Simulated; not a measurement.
**CaO (Fm-3m): Lu_Ca, q = 0**

How does the lattice of CaO (Fm-3m) respond to Lu_Ca at charge 0, and which states lie at the filling edge? The model is a cell of 54 host atoms with 1 Ca taken out and 1 Lu put in.

Method: plane-wave PAW DFT, r2SCAN; relaxation and single points of a defect supercell.

## Step 1: The structure

The cell holds 54 atoms: 26 Ca, 27 O and 1 Lu. Cell: a = 10.173 Å, b = 10.173 Å, c = 10.173 Å, α = 60.0°, β = 60.0°, γ = 60.0°. It derives from CaO (space group Fm-3m). Nearest the centre at fractional (0.667, 0.667, 0.333): Lu51 at 0.00 Å, O28 at 2.40 Å, O44 at 2.40 Å, O32 at 2.40 Å, O34 at 2.40 Å, O46 at 2.40 Å, O50 at 2.40 Å, Ca21 at 3.39 Å.

Structure file:

```xyz
54
Lattice="0.0000 7.1931 7.1931 7.1931 0.0000 7.1931 7.1931 7.1931 0.0000" Properties=species:S:1:pos:R:3 pbc="T T T"
Ca    0.0000    0.0000    0.0000
O     2.3977    2.3977    2.3977
Ca    2.3977    2.3977    0.0000
O     4.7954    4.7954    2.3977
Ca    4.7954    4.7954    0.0000
O     7.1931    7.1931    2.3977
Ca    2.3977    0.0000    2.3977
O     4.7954    2.3977    4.7954
Ca    4.7954    2.3977    2.3977
O     7.1931    4.7954    4.7954
Ca    7.1931    4.7954    2.3977
O     9.5908    7.1931    4.7954
Ca    4.7954    0.0000    4.7954
O     7.1931    2.3977    7.1931
Ca    7.1931    2.3977    4.7954
O     9.5908    4.7954    7.1931
Ca    9.5908    4.7954    4.7954
O    11.9885    7.1931    7.1931
Ca    0.0000    2.3977    2.3977
O     2.3977    4.7954    4.7954
Ca    2.3977    4.7954    2.3977
O     4.7954    7.1931    4.7954
Ca    4.7954    7.1931    2.3977
O     7.1931    9.5908    4.7954
Ca    2.3977    2.3977    4.7954
O     4.7954    4.7954    7.1931
Ca    4.7954    4.7954    4.7954
O     7.1931    7.1931    7.1931
Ca    7.1931    7.1931    4.7954
O     9.5908    9.5908    7.1931
Ca    4.7954    2.3977    7.1931
O     7.1931    4.7954    9.5908
Ca    7.1931    4.7954    7.1931
O     9.5908    7.1931    9.5908
Ca    9.5908    7.1931    7.1931
O    11.9885    9.5908    9.5908
Ca    0.0000    4.7954    4.7954
O     2.3977    7.1931    7.1931
Ca    2.3977    7.1931    4.7954
O     4.7954    9.5908    7.1931
Ca    4.7954    9.5908    4.7954
O     7.1931   11.9885    7.1931
Ca    2.3977    4.7954    7.1931
O     4.7954    7.1931    9.5908
Ca    4.7954    7.1931    7.1931
O     7.1931    9.5908    9.5908
Ca    7.1931    9.5908    7.1931
O     9.5908   11.9885    9.5908
Ca    4.7954    4.7954    9.5908
O     7.1931    7.1931   11.9885
Lu    7.1931    7.1931    9.5908
O     9.5908    9.5908   11.9885
Ca    9.5908    9.5908    9.5908
O    11.9885   11.9885   11.9885
```

The host's dielectric constants go in as inputs: 3.85 for the electrons alone, 16.67 with the ions, computed on the host (DFPT, PBEsol, on the r2SCAN cell), and a cell off the functional's own equilibrium shifts the ionic part.

The cell's shortest repeat is 10.2 Å.

The total moment is held at 1 μB.

## Step 2: Relaxation, r2SCAN

Random displacements of about 0.05 Å break the site symmetry at the start, so that the relaxation can reach a distorted minimum if there is one. Forces are taken at one point at (¼, ¼, ¼). The electron count is odd, so at least one spin is unpaired; this run locks the moment at 1 μB.

q0_M1.relax/input.yaml reads:

```yaml
crystal:
  lattice:
    - [0.0, 2.39769239, 2.39769239]
    - [2.39769239, 0.0, 2.39769239]
    - [2.39769239, 2.39769239, 0.0]
  atoms:
    - { symbol: Ca, position: [0.0, 0.0, 0.0] }
    - { symbol: O, position: [0.5, 0.5, 0.5] }
  supercell: [3, 3, 3]
  defects: [{ substitution: { at: 50, symbol: Lu } }]
basis:
  ecutwfc: 500
  xc_grid: 2
hamiltonian:
  xc: r2scan
  pseudopotentials: { kind: paw, paw: { folder: soft_1 } }
kpoints:
  mp_grid: { grid: [1, 1, 1], shift: [0.25, 0.25, 0.25] }
magnetization:
  spin_polarized: true
  initial_magnetization: 1
  spin_locking: { lock_magnetization: hard }
scf:
  occupations: { method: fixed }
  max_iter: 80
output:
  forces: true
  charged_corrections: { epsilon: 3.85, static_epsilon: 16.67 }
relax:
  f_tol: 0.02
  max_steps: 80
  random_displacement: { amplitude: 0.05, seed: 9825 }
checkpoint:
  write: "../q0_M1.relax.run"
  compress: false
  write_wavefunctions: true
  write_every: 100000
```

Run with:

```
dft run input.yaml --threads 4 --pin off --max-ram 7536MiB --backend cpu --events-out ev --progress --plain --runs-dir out
```

Numbers of over 12 decimals in the logs are rounded to 6 here.

The program printed:

```text
[... repeated set-up lines and file paths are left out, and long positions are rounded to six places ...]
Warning: This run holds its total moment fixed (magnetization.spin_locking.lock_magnetization: hard) and mixes its density by anderson or broyden (scf.mixing.algorithm, typed or taken by auto). [...]
Engine: dft, x86_64-unknown-linux-gnu
Pseudopotentials: kind: paw
Pseudopotential: Ca, paw, valence charge 10, recommended cutoff 500 eV (meta_gga), soft_1/Ca.paw
Pseudopotential: O, paw, valence charge 6, recommended cutoff 500 eV (meta_gga), soft_1/O.paw
Pseudopotential: Lu, paw, valence charge 25, recommended cutoff 500 eV (meta_gga), soft_1/Lu.paw
Functional definition: r2SCAN
  parameter k0 = 0.174
  parameter k1 = 0.065
  parameter a1 = 4.9479
  exchange = r2scan_x(k0 = k0, k1 = k1, a1 = a1)
  correlation = r2scan_c
Crystal: 54 atoms, lattice volume = 744.345 Å³
Basis set: ecut = 500 eV, 18883 PW (Γ), exchange–correlation on 150×150×150 points (8 copies of the dense FFT grid, shifted against one another)
Bands: 278, of which v1, the nominal top of the filled ones, is band 224 counted from 1 (223 counted from 0)
Symmetry: 1 space group operations
k-points: 1
Non-local potential: Ca, projectors of the file, l = 0: 3, l = 1: 2, l = 2: 2
Non-local potential: O, projectors of the file, l = 0: 2, l = 1: 2, l = 2: 1
Non-local potential: Lu, projectors of the file, l = 0: 3, l = 1: 2, l = 2: 2, l = 3: 3
PAW form: soft (Blöchl's): semilocal exchange-correlation on the pseudo side does not see the compensation charge
PAW frozen core: Ca, regenerated for the run's functional (the file was generated under x = pbe(κ = 0.804, μ = 0.219515), c = pbe(β = 0.066725))
PAW frozen core: O, regenerated for the run's functional (the file was generated under x = pbe(κ = 0.804, μ = 0.219515), c = pbe(β = 0.066725))
PAW frozen core: Lu, regenerated for the run's functional (the file was generated under x = pbe(κ = 0.804, μ = 0.219515), c = pbe(β = 0.066725))
PAW one-centre angular grid: Ca, 302 points (default); XC on 160 Gauss nodes
PAW one-centre angular grid: O, 302 points (default); XC on 160 Gauss nodes
PAW one-centre angular grid: Lu, 974 points (default); XC on 160 Gauss nodes
Initial density: superposition of atomic densities (chi_scale 0.1, normalization cell, long waves kept (reshape's long-wave potential 0.15 eV rms))
Starting moments: Σ|m| = 1 μB on 54 of 54 sites
Initial wavefunctions: pseudopotential atomic-orbital guess
Functional: x = r2scan, c = r2scan; τ floored in thin density (d = 2e-4 eV/Å³)
SCF iter   1: F=—  HF=-77566.374942 eV  |F-HF|=—  |Δ(HF+E_count)|=         —  Δρ=4.61e-2 (↑4.61e-2 ↓4.54e-2)  dr2=5.38e1  dr2_τ=3.50e-1  dr2_m=2.44e-2  M=1.000 μB ∫|m|=1.015 μB  β_m=1.20  ethr=3.10e-3  ⟨swp⟩=5.0  Hψ=1732  notcnv=0  defer=104
preconditioner: auto → Resta (q_TF=auto, 2.506 Å⁻¹)  ε∞=3.3  [insulator: Δε(μ)=0.038 eV  Ē_g=17.729 eV  n_scr=180 (ndim 8)  ℏωp=26.8 eV  f_vac=0.000  ε∞_Penn≈3.3]
spin=Collinear: Resta preconditioning applied to the charge; magnetization (m = ρ↑ − ρ↓) channel mixes plain (no charge-response kernel on spin).
SCF iter   2: F=—  HF=-77560.085724 eV  |F-HF|=—  |Δ(HF+E_count)|=    6.29e0  Δρ=1.97e-2 (↑1.96e-2 ↓1.97e-2)  dr2=1.16e1  dr2_τ=2.24e-1  dr2_m=1.24e-3  M=1.000 μB ∫|m|=1.070 μB  β_m=1.20  ethr=3.10e-3  ⟨swp⟩=3.0  Hψ=1066  notcnv=0  defer=104  κ⁻¹=1.0e0(r=1)
SCF iter   3: F=—  HF=-77559.598024 eV  |F-HF|=—  |Δ(HF+E_count)|=   4.88e-1  Δρ=1.21e-2 (↑1.21e-2 ↓1.21e-2)  dr2=4.80e0  dr2_τ=5.04e-2  dr2_m=1.41e-4  M=1.000 μB ∫|m|=1.086 μB  β_m=1.20  ethr=2.58e-3  ⟨swp⟩=3.0  Hψ=986  notcnv=0  defer=98  κ⁻¹=3.5e-2(r=2)
SCF iter   4: F=—  HF=-77560.722430 eV  |F-HF|=—  |Δ(HF+E_count)|=    1.12e0  Δρ=4.66e-3 (↑4.65e-3 ↓4.66e-3)  dr2=5.66e-1  dr2_τ=9.05e-3  dr2_m=5.21e-4  M=1.000 μB ∫|m|=1.105 μB  β_m=1.20  ethr=1.07e-3  ⟨swp⟩=2.0  Hψ=994  notcnv=0  defer=97  κ⁻¹=7.6e-3(r=3)
SCF iter   5: F=—  HF=-77560.897112 eV  |F-HF|=—  |Δ(HF+E_count)|=   1.75e-1  Δρ=3.04e-3 (↑3.04e-3 ↓3.00e-3)  dr2=1.60e-1  dr2_τ=3.79e-3  dr2_m=1.28e-4  M=1.000 μB ∫|m|=1.112 μB  β_m=1.20  ethr=1.27e-4  ⟨swp⟩=2.0  Hψ=1050  notcnv=0  defer=104  κ⁻¹=6.6e-4(r=4)
SCF iter   6: F=—  HF=-77560.948181 eV  |F-HF|=—  |Δ(HF+E_count)|=   5.11e-2  Δρ=8.41e-4 (↑8.41e-4 ↓7.71e-4)  dr2=1.66e-2  dr2_τ=2.23e-4  dr2_m=9.16e-5  M=1.000 μB ∫|m|=1.108 μB  β_m=1.20  ethr=3.57e-5  ⟨swp⟩=3.5  Hψ=920  notcnv=0  defer=105  κ⁻¹=1.4e-4(r=5)
SCF iter   7: F=—  HF=-77560.949463 eV  |F-HF|=—  |Δ(HF+E_count)|=   1.28e-3  Δρ=4.66e-4 (↑4.29e-4 ↓4.66e-4)  dr2=5.53e-3  dr2_τ=6.64e-5  dr2_m=1.55e-5  M=1.000 μB ∫|m|=1.107 μB  β_m=1.20  ethr=3.72e-6  ⟨swp⟩=2.5  Hψ=914  notcnv=0  defer=105  κ⁻¹=4.6e-5(r=6)
SCF iter   8: F=—  HF=-77560.951898 eV  |F-HF|=—  |Δ(HF+E_count)|=   2.44e-3  Δρ=1.73e-4 (↑1.37e-4 ↓1.73e-4)  dr2=4.44e-4  dr2_τ=1.37e-5  dr2_m=3.16e-5  M=1.000 μB ∫|m|=1.105 μB  β_m=1.20  ethr=1.24e-6  ⟨swp⟩=2.0  Hψ=1007  notcnv=0  defer=105  κ⁻¹=1.6e-5(r=7)
SCF iter   9: F=—  HF=-77560.952214 eV  |F-HF|=—  |Δ(HF+E_count)|=   3.16e-4  Δρ=1.11e-4 (↑1.11e-4 ↓9.68e-5)  dr2=1.73e-4  dr2_τ=3.95e-6  dr2_m=4.27e-6  M=1.000 μB ∫|m|=1.105 μB  β_m=1.20  ethr=9.93e-8  ⟨swp⟩=2.5  Hψ=905  notcnv=0  defer=105  κ⁻¹=1.3e-6(r=8)
SCF iter  10: F=—  HF=-77560.952262 eV  |F-HF|=—  |Δ(HF+E_count)|=   4.73e-5  Δρ=6.40e-5 (↑6.40e-5 ↓5.72e-5)  dr2=5.99e-5  dr2_τ=1.83e-6  dr2_m=9.88e-7  M=1.000 μB ∫|m|=1.105 μB  β_m=1.20  ethr=3.88e-8  ⟨swp⟩=2.5  Hψ=909  notcnv=0  defer=105  κ⁻¹=2.9e-6(r=8)
SCF iter  11: F=—  HF=-77560.952295 eV  |F-HF|=—  |Δ(HF+E_count)|=   3.36e-5  Δρ=3.62e-5 (↑3.62e-5 ↓3.59e-5)  dr2=2.75e-5  dr2_τ=6.83e-7  dr2_m=5.23e-8  M=1.000 μB ∫|m|=1.105 μB  β_m=1.20  ethr=1.34e-8  ⟨swp⟩=2.5  Hψ=901  notcnv=0  defer=105  κ⁻¹=1.4e-6(r=8)
SCF iter  12: F=—  HF=-77560.952311 eV  |F-HF|=—  |Δ(HF+E_count)|=   1.55e-5  Δρ=1.49e-5 (↑1.45e-5 ↓1.49e-5)  dr2=3.53e-6  dr2_τ=1.39e-7  dr2_m=2.60e-7  M=1.000 μB ∫|m|=1.105 μB  β_m=1.20  ethr=2.24e-9  ⟨swp⟩=2.0  Hψ=1919  notcnv=0  κ⁻¹=7.4e-6(r=8)
SCF iter  13: F=—  HF=-77560.952315 eV  |F-HF|=—  |Δ(HF+E_count)|=   4.23e-6  Δρ=1.10e-5 (↑1.10e-5 ↓7.62e-6)  dr2=1.69e-6  dr2_τ=3.42e-8  dr2_m=1.11e-7  M=1.000 μB ∫|m|=1.105 μB  β_m=1.20  ethr=7.89e-10  ⟨swp⟩=4.0  Hψ=1391  notcnv=0  κ⁻¹=5.7e-6(r=8)
SCF iter  14: F=—  HF=-77560.952315 eV  |F-HF|=—  |Δ(HF+E_count)|=   4.54e-7  Δρ=8.33e-6 (↑8.33e-6 ↓5.86e-6)  dr2=9.86e-7  dr2_τ=1.99e-8  dr2_m=6.06e-8  M=1.000 μB ∫|m|=1.105 μB  β_m=1.20  ethr=3.77e-10  ⟨swp⟩=3.5  Hψ=1382  notcnv=0  κ⁻¹=1.6e-5(r=8)
[...]
relax step   3: F+E_penalty+E_count = -77562.09097815 eV  Δ(F+E_penalty+E_count) = -7.050e-1 eV  max|allowed force component| = 1.229e-1 eV/Å  Δτ_max = 0.0977 Å  (9 SCF iters, dr2 threshold 1.00e-4 eV, accepted)
relax step   4: F+E_penalty+E_count = -77562.09968650 eV  Δ(F+E_penalty+E_count) = -8.708e-3 eV  max|allowed force component| = 2.813e-2 eV/Å  Δτ_max = 0.0130 Å  (9 SCF iters, dr2 threshold 9.44e-7 eV, accepted)
relax step   5: F+E_penalty+E_count = -77562.09975910 eV  Δ(F+E_penalty+E_count) = -7.260e-5 eV  max|allowed force component| = 2.639e-2 eV/Å  Δτ_max = 0.0092 Å  (9 SCF iters, accepted)
relax step   6: F+E_penalty+E_count = -77562.09509402 eV  Δ(F+E_penalty+E_count) = +4.665e-3 eV  max|allowed force component| = 7.918e-2 eV/Å  Δτ_max = 0.0095 Å  (10 SCF iters, rejected (line search))
relax step   7: F+E_penalty+E_count = -77562.10052351 eV  Δ(F+E_penalty+E_count) = -7.644e-4 eV  max|allowed force component| = 4.167e-3 eV/Å  Δτ_max = 0.0047 Å  (10 SCF iters, accepted)
SCF iter   1: F=—  HF=-77562.098971 eV  |F-HF|=—  |Δ(HF+E_count)|=         —  Δρ=3.12e-5 (↑3.12e-5 ↓3.00e-5)  dr2=2.49e-5  dr2_τ=6.88e-5  dr2_m=1.02e-7  M=1.000 μB ∫|m|=1.129 μB  β_m=1.20  ethr=6.95e-8  ⟨swp⟩=5.5  Hψ=1446  notcnv=0  defer=105
SCF iter   2: F=—  HF=-77562.100547 eV  |F-HF|=—  |Δ(HF+E_count)|=   1.58e-3  Δρ=2.00e-5 (↑2.00e-5 ↓1.91e-5)  dr2=1.06e-5  dr2_τ=1.86e-7  dr2_m=2.97e-8  M=1.000 μB ∫|m|=1.129 μB  β_m=1.20  ethr=5.57e-9  ⟨swp⟩=2.0  Hψ=1043  notcnv=0  defer=94  κ⁻¹=1.0e0(r=1)
SCF iter   3: F=—  HF=-77562.100545 eV  |F-HF|=—  |Δ(HF+E_count)|=   1.78e-6  Δρ=1.19e-5 (↑1.19e-5 ↓1.13e-5)  dr2=3.76e-6  dr2_τ=5.25e-8  dr2_m=3.81e-9  M=1.000 μB ∫|m|=1.129 μB  β_m=1.20  ethr=2.38e-9  ⟨swp⟩=3.0  Hψ=856  notcnv=0  defer=94  κ⁻¹=3.2e-2(r=2)
SCF iter   4: F=—  HF=-77562.100545 eV  |F-HF|=—  |Δ(HF+E_count)|=   1.75e-7  Δρ=5.67e-6 (↑5.17e-6 ↓5.67e-6)  dr2=8.38e-7  dr2_τ=1.09e-8  dr2_m=1.11e-9  M=1.000 μB ∫|m|=1.129 μB  β_m=1.20  ethr=8.41e-10  ⟨swp⟩=2.0  Hψ=841  notcnv=0  defer=94  κ⁻¹=2.2e-3(r=3)
SCF iter   5: F=—  HF=-77562.100545 eV  |F-HF|=—  |Δ(HF+E_count)|=   8.29e-8  Δρ=2.02e-6 (↑1.78e-6 ↓2.02e-6)  dr2=8.71e-8  dr2_τ=1.90e-9  dr2_m=1.36e-9  M=1.000 μB ∫|m|=1.129 μB  β_m=1.20  ethr=2.24e-11  ⟨swp⟩=2.5  Hψ=1716  notcnv=0  κ⁻¹=3.9e-4(r=4)
SCF iter   6: F=-77562.100545 eV  HF=-77562.100545 eV  |F-HF|=1.83e-9  |Δ(HF+E_count)|=   2.04e-8  Δρ=8.80e-7 (↑8.80e-7 ↓8.19e-7)  dr2=1.92e-8  dr2_τ=3.14e-10  dr2_m=1.57e-10  M=1.000 μB ∫|m|=1.129 μB  ethr=1.95e-11  ⟨swp⟩=3.0  Hψ=1455  notcnv=0
SCF 8 converged in 6 iterations: F = -77562.100545 eV  dr2 = 1.92e-8
relax step   8: F+E_penalty+E_count = -77562.10054470 eV  Δ(F+E_penalty+E_count) = -2.119e-5 eV  max|allowed force component| = 3.868e-3 eV/Å  Δτ_max = 0.0007 Å  (6 SCF iters, accepted)
NSCF: frozen V_eff on 1 k-points
the band table was solved once a step of the walk had ended and its energy, with any forces and stress, was formed, with the checks that follow a solve (2492 applications of the Hamiltonian). They found nothing against the state; [...]
iter 1 solved again at ethr=4.29e-12 eV; its pass at ethr=3.10e-3 eV (dr2=1.92e-8 eV) is discarded
SCF iter   1: F=—  HF=-77562.100545 eV  |F-HF|=—  |Δ(HF+E_count)|=         —  Δρ=8.80e-7 (↑8.80e-7 ↓8.18e-7)  dr2=1.92e-8  dr2_τ=3.14e-10  dr2_m=1.58e-10  M=1.000 μB ∫|m|=1.129 μB  β_m=1.20  ethr=4.29e-12  ⟨swp⟩=2.0  Hψ=1604  notcnv=0
SCF iter   2: F=-77562.100545 eV  HF=-77562.100545 eV  |F-HF|=4.22e-10  |Δ(HF+E_count)|=   1.02e-9  Δρ=6.48e-7 (↑6.48e-7 ↓6.23e-7)  dr2=1.09e-8  dr2_τ=1.61e-10  dr2_m=1.13e-11  M=1.000 μB ∫|m|=1.129 μB  ethr=4.29e-12  ⟨swp⟩=2.0  Hψ=1011  notcnv=0
SCF 9 converged in 2 iterations: F = -77562.100545 eV  dr2 = 1.09e-8
NSCF: frozen V_eff on 1 k-points
the band table was solved once a step of the walk had ended and its energy, with any forces and stress, was formed, with the checks that follow a solve (1775 applications of the Hamiltonian). They found nothing against the state; [...]
SCF converged after 2 iterations
Stability not checked: this state was not tested for a lower state beside it, because the mixer in use, unlike msr1, does not test its closes by its own steps (another_mixer; see scf.mixing.algorithm and scf.lower_state_search)
Magnetization: 1.0000 μB (224.0000 up, 223.0000 down)
Absolute magnetization: 1.1320 μB (∫|ρ↑−ρ↓|, with the PAW one-centre terms)
Spin contamination: 0.0004 ħ² per cell (⟨S²⟩ above its minimum at these occupations)
Per-site moments (μB) at R_I (Å): [(0.016348, 0.986385), (-0.000995514, 0.984805), (0.011715, 0.988271), [... 51 left out ...]
Free energy (F): -77562.100545 eV
Harris-Foulkes:  -77562.100545 eV  (|F-HF|=4.22e-10)
Internal energy: -77562.100545 eV  (E = F + TS)
E sigma→0 (E₀):  -77562.100545 eV
Fermi energy:    12.238844 (↑ 12.238844, ↓ 7.587356) eV
--- Per-component energies (eV) ---
  E_band       = -2910.951824
  E_kinetic    = 11690.965293
  E_local      = -31710.240303  (includes V_loc(G=0)·N_el)
  E_nonlocal   = 4398.825358
  E_hartree    = 11384.648698
  E_xc         = -5484.079311
  E_vxc        = -7803.218716  (∫ρ·V_xc dr)
  E_paw        = -34522.765093  (= ΣΔE_a)
  E_vpaw       = -2734.541329  (= ΣTr[D̂ρ^β])
  E_aug_tail   = 0.007125  (compensation charges beyond the density's cutoff)
  E_vtau       = 477.953825  (kinetic-family band-sum trace: ∫τ·v_τ [+ j·A + Jᵃ·Aᵃ] dr)
  E_ewald      = -33313.535703
  E_core_change = -5.926609  (= ΣΔE_core)
  E_smearing   = -0.000000  (= −TS)
  E_closure    = -0.000000  (closes the sum)
  Σ components = -77562.100545   (vs F -77562.100545, Δ=0.00e0)
--- Forces (eV/Å), atoms counted from 1 ---
  atom   1  Ca     0.00036238     0.00138833    -0.00123711
  atom   2  O      0.00005495     0.00082275    -0.00042953
  [... 25 atoms left out ...]
  atom  28  O      0.00064001     0.00093191    -0.00100255
  [... 3 atoms left out ...]
  atom  32  O     -0.00033636    -0.00002507    -0.00082627
  atom  33  Ca    -0.00120379    -0.00046803     0.00128128
  atom  34  O     -0.00046789     0.00065878    -0.00076060
  atom  35  Ca     0.00002322    -0.00124190    -0.00048442
  [... 8 atoms left out ...]
  atom  44  O     -0.00097093     0.00019899    -0.00025493
  atom  45  Ca    -0.00046691     0.00044068     0.00057864
  atom  46  O      0.00044147    -0.00059525    -0.00028238
  [... 3 atoms left out ...]
  atom  50  O     -0.00032933     0.00087483     0.00027850
  atom  51  Lu    -0.00398602    -0.00188675     0.00387005
  [... 3 atoms left out ...]
  max |Σ_I F_I| component: 2.43e-2 eV/Å
--- Band table (eV) ---
  k-point 0 ↑: bands = ["-46.8929", "-31.3643", "-31.3312", "-31.3201", [... 270 left out ...] "16.0660", "16.0807", "16.1183", "16.1336"]
  k-point 0 ↓: bands = ["-46.8757", "-31.3406", "-31.3079", "-31.2959", [... 270 left out ...] "16.1162", "16.1173", "16.1553", "16.1695"]
--- Relaxed structure (8 steps of the walk, 7 accepted, 0 SCFs on fresh bases) ---
  F+E_penalty+E_count = -77562.10054470 eV   max|allowed force component| = 3.868e-3 eV/Å
  atoms:
    - { symbol: Ca, position: [0.000187, 0.000507, -8.272206659688851e-5] }
    - { symbol: O, position: [0.167746, 0.165996, 0.165916] }
    [... 25 atoms left out ...]
    - { symbol: O, position: [0.508849, 0.507638, 0.491470] }
    [... 3 atoms left out ...]
    - { symbol: O, position: [0.507921, 0.824781, 0.175248] }
    - { symbol: Ca, position: [0.331811, 0.666077, 0.334106] }
    - { symbol: O, position: [0.508547, 0.825422, 0.491462] }
    - { symbol: Ca, position: [0.332243, 0.666286, 0.668244] }
    [... 8 atoms left out ...]
    - { symbol: O, position: [0.825239, 0.508137, 0.174581] }
    - { symbol: Ca, position: [0.667653, 0.331314, 0.333054] }
    - { symbol: O, position: [0.825207, 0.508046, 0.492165] }
    [... 3 atoms left out ...]
    - { symbol: O, position: [0.825665, 0.824483, 0.175242] }
    - { symbol: Lu, position: [0.666873, 0.666405, 0.333410] }
    [... 3 atoms left out ...]
```

Elapsed: 6.4 min, on 4 threads of Intel Xeon Platinum 8259CL at 2.50GHz (Skylake/Cascade Lake), shared host; peak memory 3.4 GiB.

Step by step:

```tsv
step	energy less that of the first step (eV)	largest force component (eV/Å)
1	0.0000	1.4114
2	-0.4337	1.3112
3	-1.1387	0.1229
4	-1.1474	0.0281
5	-1.1474	0.0264
6	-1.1428	0.0792
7	-1.1482	0.0042
8	-1.1482	0.0039
```

Relaxation step 6 was tried and not accepted.

The atoms that moved most (Å, from the sites as typed, ahead of the random displacement, the mean shift of all atoms taken out):

```tsv
atom	dx	dy	dz	length
O50	0.000	0.005	-0.119	0.119
O28	-0.005	0.000	0.119	0.119
O44	0.117	-0.003	0.000	0.117
O32	0.002	0.117	-0.005	0.117
O46	0.003	-0.117	-0.001	0.117
O34	-0.117	-0.002	0.005	0.117
Ca53	0.015	0.007	-0.005	0.017
Ca49	-0.007	-0.015	0.005	0.017
```

The largest force component ends at 0.0039 eV/Å, within the tolerance of 0.02 eV/Å. The energy fell by 1.15 eV, counted from the randomly displaced start.

Neighbours of Lu51 at the end:

```tsv
atom	distance (Å)
O28	2.279
O50	2.279
O34	2.281
O46	2.281
O44	2.281
O32	2.281
Ca47	3.404
Ca13	3.404
Ca21	3.405
Ca35	3.405
Ca37	3.406
Ca53	3.406
Ca33	3.407
Ca45	3.407
Ca39	3.407
Ca9	3.407
```

[end of part 1 of 2]

[Logs are printed without paths, hosts, clocks, repeated set-up lines and the standing remarks that a program may print on its own settings, such as how far it seeks lower states.]

[Hosts, paths, dates, database ids (printed as entryN), source tags and the programs' standing remarks are cut or masked in the printed files.]

[A defect's name tells the site on which it was built; relaxed atoms can leave that site.]

[For some hosts the program warned that the k-mesh of the response run may be too coarse for force constants and the static dielectric constant; such warnings are not shown here.]
